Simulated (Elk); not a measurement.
# Does BaVO3 carry moments in Elk?, part 2 of 2

Wanted: the moments of BaVO3 and the energy gained by spin polarisation.

Elk 11.2.3 (patched build); PBE with U = 4.10 eV, J = 0.90 eV on V d; all-electron APW+lo, Dirac cores, scalar-relativistic bands.

So far. Step 2 (Order 1, typed as ferro +): After 26 cycles the largest moment stands at 1.10 μB.

### 3. Order 2, typed as no spin polarisation

This run holds no moments, which gives a state to set the others against.

elk.in

```
tasks
  0

xctype
  20

rgkmax
  7.0

nempty
  12

swidth
  0.005

epsengy
  1e-05

maxscl
  100

lmaxi
  3

sppath
  './'

avec
  7.52580594543 0.00000000000 0.00000000000
  0.00000000000 7.52580594543 0.00000000000
  0.00000000000 0.00000000000 7.52580594543

atoms
  3
  'Ba.in'
  1
  0.0000000000 0.0000000000 0.0000000000   0.000000 0.000000 0.000000
  'V.in'
  1
  0.5000000000 0.5000000000 0.5000000000   0.000000 0.000000 0.000000
  'O.in'
  3
  0.5000000000 0.0000000000 0.5000000000   0.000000 0.000000 0.000000
  0.0000000000 0.5000000000 0.5000000000   0.000000 0.000000 0.000000
  0.5000000000 0.5000000000 0.0000000000   0.000000 0.000000 0.000000

ngridk
  6 6 6

dft+u
  1 1
  2 2 0.150672 0.033074
```

The run is started by

```sh
$ OMP_NUM_THREADS=4 elk
```

Numbers of over 12 decimals in the logs are rounded to 6 here.

What it wrote:

```text
Warning(gndstate): forces or DFT+U at lmaxo under 8 : 6
  [figures from our tests cut]: type lmaxo 8 and lmaxapw 10

--- INFO.OUT ---
┌─────────────────────────┐
│ Elk code version 11.2.3 │
└─────────────────────────┘

All units are atomic (Hartree, Bohr, etc.)

┌─────────────────────────────────────────────────┐
│ Ground-state run starting from atomic densities │
└─────────────────────────────────────────────────┘

Lattice vectors :
   7.525805945       0.000000000       0.000000000
   0.000000000       7.525805945       0.000000000
   0.000000000       0.000000000       7.525805945

Species : 1 (Ba)
 parameters loaded from : Ba.in
 name : barium
 nuclear charge    :   -56.00000000
 electronic charge :    56.00000000
 atomic mass :    250331.8071
 muffin-tin radius :    2.800000000
 number of radial points in muffin-tin :   1393
 inner part over the whole radius :   0.9950032293E-02
 number on inner part of muffin-tin    :    996
 approximate nuclear radius :   0.9171481901E-04
 number of mesh points to nuclear radius :    504
 atomic positions (lattice), magnetic fields (Cartesian) :
  1 :   0.00000000  0.00000000  0.00000000    0.00000000  0.00000000  0.00000000

Species : 2 (V)
 parameters loaded from : V.in
 name : vanadium
 nuclear charge    :   -23.00000000
 electronic charge :    23.00000000
 atomic mass :    92860.67382
 muffin-tin radius :    2.121658842
 number of radial points in muffin-tin :    993
 inner part over the whole radius :   0.9973880535E-02
 number on inner part of muffin-tin    :    697
 approximate nuclear radius :   0.6897515165E-04
 number of mesh points to nuclear radius :    329
 atomic positions (lattice), magnetic fields (Cartesian) :
  1 :   0.50000000  0.50000000  0.50000000    0.00000000  0.00000000  0.00000000

Species : 3 (O)
 parameters loaded from : O.in
 name : oxygen
 nuclear charge    :   -8.000000000
 electronic charge :    8.000000000
 atomic mass :    29165.12205
 muffin-tin radius :    1.591244131
 number of radial points in muffin-tin :    593
 inner part over the whole radius :   0.9850562725E-02
 number on inner part of muffin-tin    :    406
 approximate nuclear radius :   0.5115538663E-04
 number of mesh points to nuclear radius :    174
 atomic positions (lattice), magnetic fields (Cartesian) :
  1 :   0.50000000  0.00000000  0.50000000    0.00000000  0.00000000  0.00000000
  2 :   0.00000000  0.50000000  0.50000000    0.00000000  0.00000000  0.00000000
  3 :   0.50000000  0.50000000  0.00000000    0.00000000  0.00000000  0.00000000

Total number of atoms per unit cell :    5
Total muffin-tin volume :    182.5888571
 ratio of muffin-tin to unit cell volume :   0.4283662269

Spin treatment :
 spin-unpolarised

Number of Bravais lattice symmetries :   48
Number of crystal symmetries         :   48
Crystal has inversion symmetry
Real symmetric eigensolver will be used

k-point grid :      6     6     6
k-point offset :    0.000000000       0.000000000       0.000000000
k-point set is reduced with full crystal symmetry group
Total number of k-points :       20

Muffin-tin radius times maximum |G+k| :    7.000000000
 using average radius
Maximum |G+k| for APW functions       :    3.609962626
Maximum (1/2)|G+k|²                   :    6.515915079
Maximum |G| for potential and density :    12.00000000
Constant for pseudocharge density :    8
 order of it for each species :   15  15  15
 order of it for pair densities of each species (exact exchange by exxq0 0: 15) :   15  12   5
Radial integration step length :    1

G-vector grid sizes :     30    30    30
Number of G-vectors :    12533

Maximum angular momentum used for
 APW functions            :    8
 outer part of muffin-tin :    6
 inner part of muffin-tin :    3

Number of empty states         :     60
Total number of valence states :     86
Total number of core states    :     52

Third-order local-orbitals added for an l without core states : T
Total number of local-orbitals :     60

Exchange-correlation functional :     20     0     0
 Perdew-Burke-Ernzerhof, Phys. Rev. Lett. 77, 3865 (1996)
 gradient requirement :    1
 generalised gradient approximation (GGA)

DFT+U calculation
 fully localised limit (FLL)
 see Phys. Rev. B 52, R5467 (1995)
 species : 2 (V), l = 2, U =   0.15067200, J =   0.03307400

Smearing type :    3
 Fermi-Dirac
Smearing width :   0.5000000000E-02
Effective electronic temperature (K) :    1578.875124

Mixing type :    3
 Broyden mixing, J. Phys. A: Math. Gen. 17, L317 (1984)

Kohn-Sham potential initialised from atomic data

┌──────────────────────────────┐
│ Self-consistent loop started │
└──────────────────────────────┘

┌─────────────────┐
│ Loop number : 1 │
└─────────────────┘

Energies :
 Fermi                       :     0.229357
 sum of occupied eigenvalues :     -5680.0491473568
 electron kinetic            :      9870.3143962916
 core electron kinetic       :      9474.7133972833
 Coulomb                     :     -18916.193213159
 Coulomb potential           :     -15195.167899940
 nuclear-nuclear             :     -990.23680940208
 electron-nuclear            :     -20676.712713801
 Hartree                     :      2750.7563100445
 Madelung                    :     -11318.609263188
 xc potential                :     -355.19564370792
 exchange                    :     -264.78049485751
 correlation                 :     -4.897921
 DFT+U                       :     0.12615126067469E-01
 electron entropic           :    -0.48166077051888E-02
 total energy                :     -9315.5494338277

Density of states at Fermi energy :    59.49649608
 (states/Hartree/unit cell)

Estimated indirect band gap :   0.9528315347E-03
 from k-point 5 to k-point 11
Estimated direct band gap   :   0.2275081072E-01
 at k-point 6

Charges :
 core                        :    52.00000000
 valence                     :    51.00000000
 interstitial                :    6.722607016
 muffin-tins (core leakage)
  species : 1 (Ba)
   atom 1                    :    53.61616701     (  0.5244593986E-05)
  species : 2 (V)
   atom 1                    :    19.74734171     ( -0.2121712850E-06)
  species : 3 (O)
   atom 1                    :    7.637961421     ( -0.1504240981E-06)
   atom 2                    :    7.637961421     ( -0.1504240981E-06)
   atom 3                    :    7.637961421     ( -0.1504240981E-06)
 total in muffin-tins        :    96.27739298
 total calculated charge     :    102.9994672
 total charge                :    103.0000000
 error                       :   0.5327746178E-03

[... earlier loops left out ...]

┌──────────────────┐
│ Loop number : 25 │
└──────────────────┘

Energies :
 Fermi                       :     0.332045
 sum of occupied eigenvalues :     -5666.3365926318
 electron kinetic            :      9872.8838885922
 core electron kinetic       :      9474.0727361069
 Coulomb                     :     -18918.072773456
 Coulomb potential           :     -15188.254133761
 nuclear-nuclear             :     -990.23680940208
 electron-nuclear            :     -20687.088990751
 Hartree                     :      2759.2530266971
 Madelung                    :     -11323.945706575
 xc potential                :     -350.96634746293
 exchange                    :     -264.52749525690
 correlation                 :     -4.919423
 DFT+U                       :     0.34022205435148E-01
 electron entropic           :    -0.45019296634019E-02
 total energy                :     -9314.6062832969

Density of states at Fermi energy :    55.70946185
 (states/Hartree/unit cell)

Estimated indirect band gap :   0.7693974361E-03
 from k-point 11 to k-point 5
Estimated direct band gap   :   0.3135415664E-02
 at k-point 11

Charges :
 core                        :    52.00000000
 valence                     :    51.00000000
 interstitial                :    7.072576465
 muffin-tins (core leakage)
  species : 1 (Ba)
   atom 1                    :    53.80086372     (  0.5092857961E-05)
  species : 2 (V)
   atom 1                    :    20.77858403     ( -0.2123478104E-06)
  species : 3 (O)
   atom 1                    :    7.115991928     ( -0.1469993305E-06)
   atom 2                    :    7.115991928     ( -0.1469993305E-06)
   atom 3                    :    7.115991928     ( -0.1469993305E-06)
 total in muffin-tins        :    95.92742353
 total calculated charge     :    102.9996845
 total charge                :    103.0000000
 error                       :   0.3154866995E-03

┌──────────────────────────────┐
│ Self-consistent loop stopped │
└──────────────────────────────┘

Warning : forces or DFT+U at lmaxo under 8 : 6

Wrote STATE.OUT
```

Wall time 52 s (4 threads of Arm Neoverse V2, shared host); peak memory 0.4 GiB.

This step gave:

- density of states at the Fermi level: 2.047 states/eV/cell
- final state: non-magnetic (no spin polarisation)

It lies 268 meV a seeded atom over the first start.

### 4. Ranking

These are free energies at a smearing of 0.136 eV, so its entropy term is in the differences. They are divided by the number of seeded atoms, so that cells of unlike size compare.

Orders:

```csv
start,final state,typed order kept,energy over the lowest (meV a seeded atom),largest sphere moment (μB),net moment (μB a primitive cell),DOS at the Fermi level (states/eV a primitive cell),mesh matched,CPU time (s)
ferro +,ferromagnetic,yes,0,1.097,0.9999,1.654,yes,644
no spin polarisation,non-magnetic,-,267.8,0,0,2.047,yes,194.1
```

### 5. Spin–orbit coupling

Orbital moments arise only with spin–orbit coupling, and measured moments hold them.

The run goes on from the saved lowest state, with the moments along the z axis of the cell.

Changes to elk.in since step 3:

```diff
@@ -1,3 +1,4 @@
 tasks
-  0
+  1
+  15
 
@@ -15,2 +16,5 @@
 
+reducebf
+  0.6
+
 epsengy
@@ -23,2 +27,11 @@
   3
+
+spinpol
+  .true.
+
+spinorb
+  .true.
+
+cmagz
+  .true.
 
@@ -39,3 +52,3 @@
   1
-  0.5000000000 0.5000000000 0.5000000000   0.000000 0.000000 0.000000
+  0.5000000000 0.5000000000 0.5000000000   0.000000 0.000000 -0.000200
   'O.in'
```

The run is started by

```sh
$ OMP_NUM_THREADS=4 elk
```

What it wrote:

```text
Warning(gndstate): forces or DFT+U at lmaxo under 8 : 6
  [figures from our tests cut]: type lmaxo 8 and lmaxapw 10
Warning(chksvso): spin-orbit splittings by the second variation are low [figures from our tests cut]: local-orbitals by j (lorbdm 7 and 8, zora) mend levels alone

--- INFO.OUT ---
┌─────────────────────────┐
│ Elk code version 11.2.3 │
└─────────────────────────┘

All units are atomic (Hartree, Bohr, etc.)

┌──────────────────────────────────────────┐
│ Ground-state run resuming from STATE.OUT │
└──────────────────────────────────────────┘

Lattice vectors :
   7.525805945       0.000000000       0.000000000
   0.000000000       7.525805945       0.000000000
   0.000000000       0.000000000       7.525805945

Species : 1 (Ba)
 parameters loaded from : Ba.in
 name : barium
 nuclear charge    :   -56.00000000
 electronic charge :    56.00000000
 atomic mass :    250331.8071
 muffin-tin radius :    2.800000000
 number of radial points in muffin-tin :   1393
 inner part over the whole radius :   0.9950032293E-02
 number on inner part of muffin-tin    :    996
 approximate nuclear radius :   0.9171481901E-04
 number of mesh points to nuclear radius :    504
 atomic positions (lattice), magnetic fields (Cartesian) :
  1 :   0.00000000  0.00000000  0.00000000    0.00000000  0.00000000  0.00000000

Species : 2 (V)
 parameters loaded from : V.in
 name : vanadium
 nuclear charge    :   -23.00000000
 electronic charge :    23.00000000
 atomic mass :    92860.67382
 muffin-tin radius :    2.121658842
 number of radial points in muffin-tin :    993
 inner part over the whole radius :   0.9973880535E-02
 number on inner part of muffin-tin    :    697
 approximate nuclear radius :   0.6897515165E-04
 number of mesh points to nuclear radius :    329
 atomic positions (lattice), magnetic fields (Cartesian) :
  1 :   0.50000000  0.50000000  0.50000000    0.00000000  0.00000000  0.00000000

Species : 3 (O)
 parameters loaded from : O.in
 name : oxygen
 nuclear charge    :   -8.000000000
 electronic charge :    8.000000000
 atomic mass :    29165.12205
 muffin-tin radius :    1.591244131
 number of radial points in muffin-tin :    593
 inner part over the whole radius :   0.9850562725E-02
 number on inner part of muffin-tin    :    406
 approximate nuclear radius :   0.5115538663E-04
 number of mesh points to nuclear radius :    174
 atomic positions (lattice), magnetic fields (Cartesian) :
  1 :   0.50000000  0.00000000  0.50000000    0.00000000  0.00000000  0.00000000
  2 :   0.00000000  0.50000000  0.50000000    0.00000000  0.00000000  0.00000000
  3 :   0.50000000  0.50000000  0.00000000    0.00000000  0.00000000  0.00000000

Total number of atoms per unit cell :    5
Total muffin-tin volume :    182.5888571
 ratio of muffin-tin to unit cell volume :   0.4283662269

Spin treatment :
 spin-polarised
 spin-orbit coupling
 global magnetic field (Cartesian) :    0.000000000       0.000000000       0.000000000
 collinear magnetisation in z-direction

Number of Bravais lattice symmetries :   48
Number of crystal symmetries         :    8
Crystal has inversion symmetry
Real symmetric eigensolver will be used

k-point grid :      6     6     6
k-point offset :    0.000000000       0.000000000       0.000000000
k-point set is reduced with full crystal symmetry group
Total number of k-points :       44

Muffin-tin radius times maximum |G+k| :    7.000000000
 using average radius
Maximum |G+k| for APW functions       :    3.609962626
Maximum (1/2)|G+k|²                   :    6.515915079
Maximum |G| for potential and density :    12.00000000
Constant for pseudocharge density :    8
 order of it for each species :   15  15  15
 order of it for pair densities of each species (exact exchange by exxq0 0: 15) :   15  12   5
Radial integration step length :    1

G-vector grid sizes :     30    30    30
Number of G-vectors :    12533

Maximum angular momentum used for
 APW functions            :    8
 outer part of muffin-tin :    6
 inner part of muffin-tin :    3

Number of empty states         :     60
Total number of valence states :    172
Total number of core states    :     52

Third-order local-orbitals added for an l without core states : T
Total number of local-orbitals :     60

Exchange-correlation functional :     20     0     0
 Perdew-Burke-Ernzerhof, Phys. Rev. Lett. 77, 3865 (1996)
 gradient requirement :    1
 generalised gradient approximation (GGA)

DFT+U calculation
 fully localised limit (FLL)
 see Phys. Rev. B 52, R5467 (1995)
 species : 2 (V), l = 2, U =   0.15067200, J =   0.03307400

Smearing type :    3
 Fermi-Dirac
Smearing width :   0.5000000000E-02
Effective electronic temperature (K) :    1578.875124

Mixing type :    3
 Broyden mixing, J. Phys. A: Math. Gen. 17, L317 (1984)

Potential read in from STATE.OUT

┌──────────────────────────────┐
│ Self-consistent loop started │
└──────────────────────────────┘

[... earlier loops left out ...]

┌──────────────────┐
│ Loop number : 75 │
└──────────────────┘

Energies :
 Fermi                       :     0.311247
 sum of occupied eigenvalues :     -5666.2372306049
 electron kinetic            :      9872.9514925677
 core electron kinetic       :      9474.0731164042
 Coulomb                     :     -18918.140677171
 Coulomb potential           :     -15188.178124711
 nuclear-nuclear             :     -990.23680940208
 electron-nuclear            :     -20687.302550949
 Hartree                     :      2759.3986831808
 Madelung                    :     -11324.051614815
 xc potential                :     -350.97783281807
 xc effective B-field        :    -0.32765638503476E-01
 external B-field            :      0.000000
 exchange                    :     -264.56448866634
 correlation                 :     -4.916674
 DFT+U                       :     0.51241395313465E-01
 electron entropic           :    -0.31376120391730E-02
 total energy                :     -9314.6222438257
 (external B-field energy excluded from total)

Density of states at Fermi energy :    38.49627188
 (states/Hartree/unit cell)

Estimated indirect band gap :   0.6569770991E-03
 from k-point 21 to k-point 29
Estimated direct band gap   :   0.4414771133E-02
 at k-point 38

Charges :
 core                        :    52.00000000
 valence                     :    51.00000000
 interstitial                :    7.054622346
 muffin-tins (core leakage)
  species : 1 (Ba)
   atom 1                    :    53.79875592     (  0.5090467852E-05)
  species : 2 (V)
   atom 1                    :    20.77986544     ( -0.2123382501E-06)
  species : 3 (O)
   atom 1                    :    7.121320300     ( -0.1468976292E-06)
   atom 2                    :    7.121320300     ( -0.1468976292E-06)
   atom 3                    :    7.124115693     ( -0.1468602226E-06)
 total in muffin-tins        :    95.94537765
 total calculated charge     :    102.9995975
 total charge                :    103.0000000
 error                       :   0.4025185239E-03

Moments :
 interstitial                :   0.1027434902
 muffin-tins
  species : 1 (Ba)
   atom 1                    :  -0.5133933589E-02
  species : 2 (V)
   atom 1                    :    1.075619295
  species : 3 (O)
   atom 1                    :  -0.6186982991E-01
   atom 2                    :  -0.6186982991E-01
   atom 3                    :  -0.4998316978E-01
 total in muffin-tins        :   0.8967625315
 total moment                :   0.9995060217

┌──────────────────────────────┐
│ Self-consistent loop stopped │
└──────────────────────────────┘

Warning : forces or DFT+U at lmaxo under 8 : 6

Wrote STATE.OUT
```

It took 25 min on 4 threads; peak memory 0.53 GiB.

Spin moment in the muffin-tin sphere by atom:

| atom | spin moment in the muffin-tin sphere (μB) |
| --- | --- |
| Ba1 | -0.01 |
| V2 | 1.08 |
| O3 | -0.06 |
| O4 | -0.06 |
| O5 | -0.05 |

This step gave:

| Quantity | Value |
| --- | --- |
| density of states at the Fermi level | 1.415 states/eV/cell |
| moment between the spheres | 0.1027 μB |
| magnetization | 0.9995 μB |
| final state | ferromagnetic |

Orbital moment <L> in the sphere by atom:

| atom | x (μB) | y (μB) | z (μB) | size |
| --- | --- | --- | --- | --- |
| Ba1 | 0.000 | 0.000 | 0.001 | 0.001 |
| V2 | 0.000 | 0.000 | -0.442 | 0.442 |
| O3 | 0.000 | 0.000 | -0.004 | 0.004 |
| O4 | 0.000 | 0.000 | -0.004 | 0.004 |
| O5 | 0.000 | 0.000 | -0.025 | 0.025 |

### 6. Results

```
lower run                                                            : with moments
largest site moment                                                  : 1.10 μB
run without spin seeds, over the lowest                              : 268 meV a seeded atom
with spin–orbit coupling: largest spin moment and its orbital moment : 1.08 and -0.442 μB
```

**Reading.** The crystal holds moments, up to 1.10 μB, and gains 268 meV a seeded atom by them. Under a U a spinless open shell is left with part-filled orbitals, which the U penalises, so its energy is no clean measure of what the moments gain. The orbital moment is antiparallel to the spin, as Hund's third rule has it for a shell under half filled. No antiferromagnetic order was tried, so the session says nothing on how the moments order. With a GGA and lmaxo under 10 this build's totals carry angular errors that reach some ten meV an atom in oxides, so smaller differences are in doubt. Under a U a part-filled d shell can order its orbitals; no such lower state was searched for, and the cell's symmetry can forbid it.

[Logs and program files are shortened in this print: banners, set-up blocks, solver, clock and traceback lines can be left out without a mark of their own.]

[Logs are printed without paths, hosts, clocks, repeated set-up lines and the standing remarks that a program may print on its own settings, such as how far it seeks lower states.]

[Hosts, paths, dates, database ids (printed as entryN), source tags and the programs' standing remarks are cut or masked in the printed files.]

[Where a cell is said to come from a database of computed structures, the database is the Materials Project.]
